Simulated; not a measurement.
# Magnetic state of CrSiTe3 from several starts, part 2 of 2

Aim: find out whether CrSiTe3 carries moments, and which collinear order costs least.

Plane-wave spin-polarised DFT; first run at PBE with U = 3.5 eV on Cr d; each input names its own settings.

So far, largest site moment (μB): step 3 (start 2: antiferro +−) 3.53; step 4 (run 3 (antiferro q=(0,0,1/2) +−−+)) 3.53; step 5 (order 4, typed as antiferro q=(0,0,1/2) +−+−) 3.56.

In doubt: couplings from runs with rigid moments are approximate, which bears on exchange couplings and what follows from them.

## Step 6: Order 5, typed as antiferro q=(0,0,1/2) +−−+

A self-consistent run from these starting moments shows which magnetic state they lead to.

An open shell under U can end in several orbital states, so this order is run again from the occupation matrices of the lowest run so far.

Input file input.yaml:

```yaml
crystal:
  lattice:
    - [3.4152614328, 1.9718021076, 7.2576780084]
    - [-3.4152614328, 1.9718021076, 7.2576780084]
    - [0.0, -7.8872084304, 14.5153560168]
  atoms:
    - { symbol: Cr, position: [0.6661873, 0.6661873, 0.33309365], spin: 3.0 }
    - { symbol: Cr, position: [0.6661873, 0.6661873, 0.83309365], spin: -3.0 }
    - { symbol: Cr, position: [0.3338127, 0.3338127, 0.16690635], spin: -3.0 }
    - { symbol: Cr, position: [0.3338127, 0.3338127, 0.66690635], spin: 3.0 }
    - { symbol: Si, position: [0.05220242, 0.05220242, 0.02610121] }
    - { symbol: Si, position: [0.05220242, 0.05220242, 0.52610121] }
    - { symbol: Si, position: [0.94779758, 0.94779758, 0.47389879] }
    - { symbol: Si, position: [0.94779758, 0.94779758, 0.97389879] }
    - { symbol: Te, position: [0.72118351, 0.07765044, 0.219873895] }
    - { symbol: Te, position: [0.72118351, 0.07765044, 0.719873895] }
    - { symbol: Te, position: [0.43974779, 0.72118351, 0.03882522] }
    - { symbol: Te, position: [0.43974779, 0.72118351, 0.53882522] }
    - { symbol: Te, position: [0.07765044, 0.43974779, 0.360591755] }
    - { symbol: Te, position: [0.07765044, 0.43974779, 0.860591755] }
    - { symbol: Te, position: [0.92234956, 0.56025221, 0.139408245] }
    - { symbol: Te, position: [0.92234956, 0.56025221, 0.639408245] }
    - { symbol: Te, position: [0.56025221, 0.27881649, 0.46117478] }
    - { symbol: Te, position: [0.56025221, 0.27881649, 0.96117478] }
    - { symbol: Te, position: [0.27881649, 0.92234956, 0.280126105] }
    - { symbol: Te, position: [0.27881649, 0.92234956, 0.780126105] }
magnetization:
  spin_polarized: true
kpoints:
  mp_grid: { grid: [6, 6, 3] }
hamiltonian:
  xc: pbe
  hubbard:
    occupation_matrices:
      a0_more:
        matrix:
          - [0.9918, 0.0017, -0.0002, -0.0006, -0.0001]
          - [0.0017, 0.7801, -0.0009, 0.1354, -0.0019]
          - [-0.0002, -0.0009, 0.7798, -0.0009, -0.1326]
          - [-0.0006, 0.1354, -0.0009, 0.8999, 0.0003]
          - [-0.0001, -0.0019, -0.1326, 0.0003, 0.9034]
      a0_less:
        matrix:
          - [0.0401, 0.0005, 0.0, -0.0012, 0.0]
          - [0.0005, 0.1436, 0.0, -0.0712, 0.0006]
          - [0.0, 0.0, 0.1417, 0.0007, 0.0719]
          - [-0.0012, -0.0712, 0.0007, 0.0732, -0.0001]
          - [0.0, 0.0006, 0.0719, -0.0001, 0.0746]
      a1_more:
        matrix:
          - [0.9918, 0.0017, -0.0002, -0.0006, -0.0001]
          - [0.0017, 0.7801, -0.0009, 0.1354, -0.0019]
          - [-0.0002, -0.0009, 0.7798, -0.0009, -0.1326]
          - [-0.0006, 0.1354, -0.0009, 0.8999, 0.0003]
          - [-0.0001, -0.0019, -0.1326, 0.0003, 0.9034]
      a1_less:
        matrix:
          - [0.0401, 0.0005, 0.0, -0.0012, 0.0]
          - [0.0005, 0.1436, 0.0, -0.0712, 0.0006]
          - [0.0, 0.0, 0.1417, 0.0007, 0.0719]
          - [-0.0012, -0.0712, 0.0007, 0.0732, -0.0001]
          - [0.0, 0.0006, 0.0719, -0.0001, 0.0746]
    sites:
      - { site: 0, l: d, u_eff: 3.5, starting_ns: [{ spin: up, occupation_matrix: a0_more }, { spin: down, occupation_matrix: a0_less }] }
      - { site: 1, l: d, u_eff: 3.5, starting_ns: [{ spin: up, occupation_matrix: a0_less }, { spin: down, occupation_matrix: a0_more }] }
      - { site: 2, l: d, u_eff: 3.5, starting_ns: [{ spin: up, occupation_matrix: a1_less }, { spin: down, occupation_matrix: a1_more }] }
      - { site: 3, l: d, u_eff: 3.5, starting_ns: [{ spin: up, occupation_matrix: a1_more }, { spin: down, occupation_matrix: a1_less }] }
scf:
  occupations: { method: fermi_dirac, width: 0.05 }
  lower_state_search: "off"
checkpoint:
  write: ground.run
  compress: false
  write_wavefunctions: false
  write_every: 100000
```

The run is started by

```sh
> dft run input.yaml --threads 4 --pin off --max-ram 15360MiB --backend cpu --events-out ev --progress --plain --runs-dir out
```

The job ended after 2.9 min (4 threads of Arm Neoverse V1, shared host; peak memory 8 GiB; 11 min of CPU time).

The run ends antiferromagnetic, with moments up to 3.53 μB.

It ends on the same state as the earlier run of this order.

## Step 7: Run 6 (antiferro +−)

The same order again, its shells started from the orbital state of the lowest run.

Input file input.yaml:

```yaml
crystal:
  lattice:
    - [3.4152614328, 1.9718021076, 7.2576780084]
    - [-3.4152614328, 1.9718021076, 7.2576780084]
    - [0.0, -3.9436042152, 7.2576780084]
  atoms:
    - { symbol: Cr, position: [0.6661873, 0.6661873, 0.6661873], spin: 3.0 }
    - { symbol: Cr, position: [0.3338127, 0.3338127, 0.3338127], spin: -3.0 }
    - { symbol: Si, position: [0.05220242, 0.05220242, 0.05220242] }
    - { symbol: Si, position: [0.94779758, 0.94779758, 0.94779758] }
    - { symbol: Te, position: [0.72118351, 0.07765044, 0.43974779] }
    - { symbol: Te, position: [0.43974779, 0.72118351, 0.07765044] }
    - { symbol: Te, position: [0.07765044, 0.43974779, 0.72118351] }
    - { symbol: Te, position: [0.92234956, 0.56025221, 0.27881649] }
    - { symbol: Te, position: [0.56025221, 0.27881649, 0.92234956] }
    - { symbol: Te, position: [0.27881649, 0.92234956, 0.56025221] }
magnetization:
  spin_polarized: true
kpoints:
  mp_grid: { grid: [6, 6, 6] }
hamiltonian:
  xc: pbe
  hubbard:
    occupation_matrices:
      a0_more:
        matrix:
          - [0.9918, 0.0017, -0.0002, -0.0006, -0.0001]
          - [0.0017, 0.7801, -0.0009, 0.1354, -0.0019]
          - [-0.0002, -0.0009, 0.7798, -0.0009, -0.1326]
          - [-0.0006, 0.1354, -0.0009, 0.8999, 0.0003]
          - [-0.0001, -0.0019, -0.1326, 0.0003, 0.9034]
      a0_less:
        matrix:
          - [0.0401, 0.0005, 0.0, -0.0012, 0.0]
          - [0.0005, 0.1436, 0.0, -0.0712, 0.0006]
          - [0.0, 0.0, 0.1417, 0.0007, 0.0719]
          - [-0.0012, -0.0712, 0.0007, 0.0732, -0.0001]
          - [0.0, 0.0006, 0.0719, -0.0001, 0.0746]
      a1_more:
        matrix:
          - [0.9918, 0.0017, -0.0002, -0.0006, -0.0001]
          - [0.0017, 0.7801, -0.0009, 0.1354, -0.0019]
          - [-0.0002, -0.0009, 0.7798, -0.0009, -0.1326]
          - [-0.0006, 0.1354, -0.0009, 0.8999, 0.0003]
          - [-0.0001, -0.0019, -0.1326, 0.0003, 0.9034]
      a1_less:
        matrix:
          - [0.0401, 0.0005, 0.0, -0.0012, 0.0]
          - [0.0005, 0.1436, 0.0, -0.0712, 0.0006]
          - [0.0, 0.0, 0.1417, 0.0007, 0.0719]
          - [-0.0012, -0.0712, 0.0007, 0.0732, -0.0001]
          - [0.0, 0.0006, 0.0719, -0.0001, 0.0746]
    sites:
      - { site: 0, l: d, u_eff: 3.5, starting_ns: [{ spin: up, occupation_matrix: a0_more }, { spin: down, occupation_matrix: a0_less }] }
      - { site: 1, l: d, u_eff: 3.5, starting_ns: [{ spin: up, occupation_matrix: a1_less }, { spin: down, occupation_matrix: a1_more }] }
scf:
  occupations: { method: fermi_dirac, width: 0.05 }
  lower_state_search: "off"
checkpoint:
  write: ground.run
  compress: false
  write_wavefunctions: false
  write_every: 100000
```

Run time: 3.7 min. Hardware: 4 threads; peak memory 4.2 GiB; 15 min of CPU time.

The run ends antiferromagnetic, with moments up to 3.53 μB.

It ends on the same state as the earlier run of this order.

## Step 8: Ranking

Lowest of the starts tried; no proof of the ground state. Ranking, by row:

```tsv
typed order	final state	order kept	energy over the lowest (meV an atom)	energy (meV a magnetic atom)	largest moment (μB)	net moment (μB a cell)	atoms
antiferro q=(0,0,1/2) +-+-	antiferromagnetic	yes	0	0	3.562	0	20
antiferro q=(0,0,1/2) +--+	antiferromagnetic	yes	5.335	26.67	3.533	0	20
antiferro +-	antiferromagnetic	yes	7.78	38.9	3.525	0	10
```

## Step 9: Do the couplings give these energies?

Couplings from a run on the lowest state (rigid moments), the nearest shells, then any above a tenth of the largest J:

```tsv
pair	distance (Å)	mean J (meV)	range within the shell (meV)
Cr–Cr	3.94	5.75	0.19
Cr–Cr	6.83	-0.180	0.011
Cr–Cr	7.24	-0.0109	0
Cr–Cr	7.89	-0.985	0.085
Cr–Cr	8.26	-0.0519	0.017
Cr–Cr	8.28	-0.252	0
Cr–Cr	9.95	-0.264	0.50
Cr–Cr	10.43	-0.114	0.070
```

With E = −Σ J e·e over ordered pairs, summed pair by pair out to 10.73 Å, the orders cost (meV a magnetic atom):

```tsv
typed order	self-consistent	from the couplings
antiferro q=(0,0,1/2) +-+-	0.0	0.0
antiferro q=(0,0,1/2) +--+	26.7	18.9
antiferro +-	38.9	22.4
```

## Step 10: What came out

| Property | Result |
| --- | --- |
| lowest of the finished runs | antiferromagnetic (typed antiferro q=(0,0,1/2) +−+−) |
| largest site moment in that state | 3.56 μB |
| net moment a cell in that state | 0 μB |
| next state | antiferromagnetic, 26.7 meV a magnetic atom higher |

Of the runs that finished, the antiferromagnetic state from the start «antiferro q=(0,0,1/2) +−+−» lies lowest, with moments up to 3.56 μB, 27 meV a magnetic atom below the next, another antiferromagnetic state. The ranking misses a lower state: the start «ferro ++» had converged 1.7 meV an atom below the lowest ranked state before its run was cut in a later stage. When it was cut no result file was written. The moments on Cr change by no more than 2 % between the orders, so they keep their size. A coupling run on the lowest state with moments reads a negative rotation (-15 meV a cell at q = (-0.50, -0.50, 0.33) of its cell, a point of a coarse mesh), so another order, collinear or not, may lie lower; for orders in the ranking the self-consistent energies outweigh this reading. The couplings rank the orders as the self-consistent runs do; the largest miss is 16.5 meV, on an order at 38.9 meV. Not in the ranking, since the run did not finish: «ferro ++». When it was cut, «ferro ++» had a Harris–Foulkes energy 1.7 meV an atom below the lowest ranked state, so the ranking may miss the ground state.

To bear in mind: Only 3 distinct collinear end states were compared; further patterns, canted and longer-period orders are not in the ranking. This is not the lowest state: the start «ferro ++» had converged 1.7 meV an atom lower before its run was cut in a later stage, so the results are those of an excited state. The cell is a computed entry of a database, at its computed volume; whether it is the phase that this substance takes at low temperature was not checked, so the results belong to this structure alone. The program's own search for lower states was off in the run that this rests on.

[Logs and program files are shortened in this print: banners, set-up blocks, solver, clock and traceback lines can be left out without a mark of their own.]

[Logs are printed without paths, hosts, clocks, repeated set-up lines and the standing remarks that a program may print on its own settings, such as how far it seeks lower states.]

[Hosts, paths, dates, database ids (printed as entryN), source tags and the programs' standing remarks are cut or masked in the printed files.]

[Where a cell is said to come from a database of computed structures, the database is the Materials Project.]
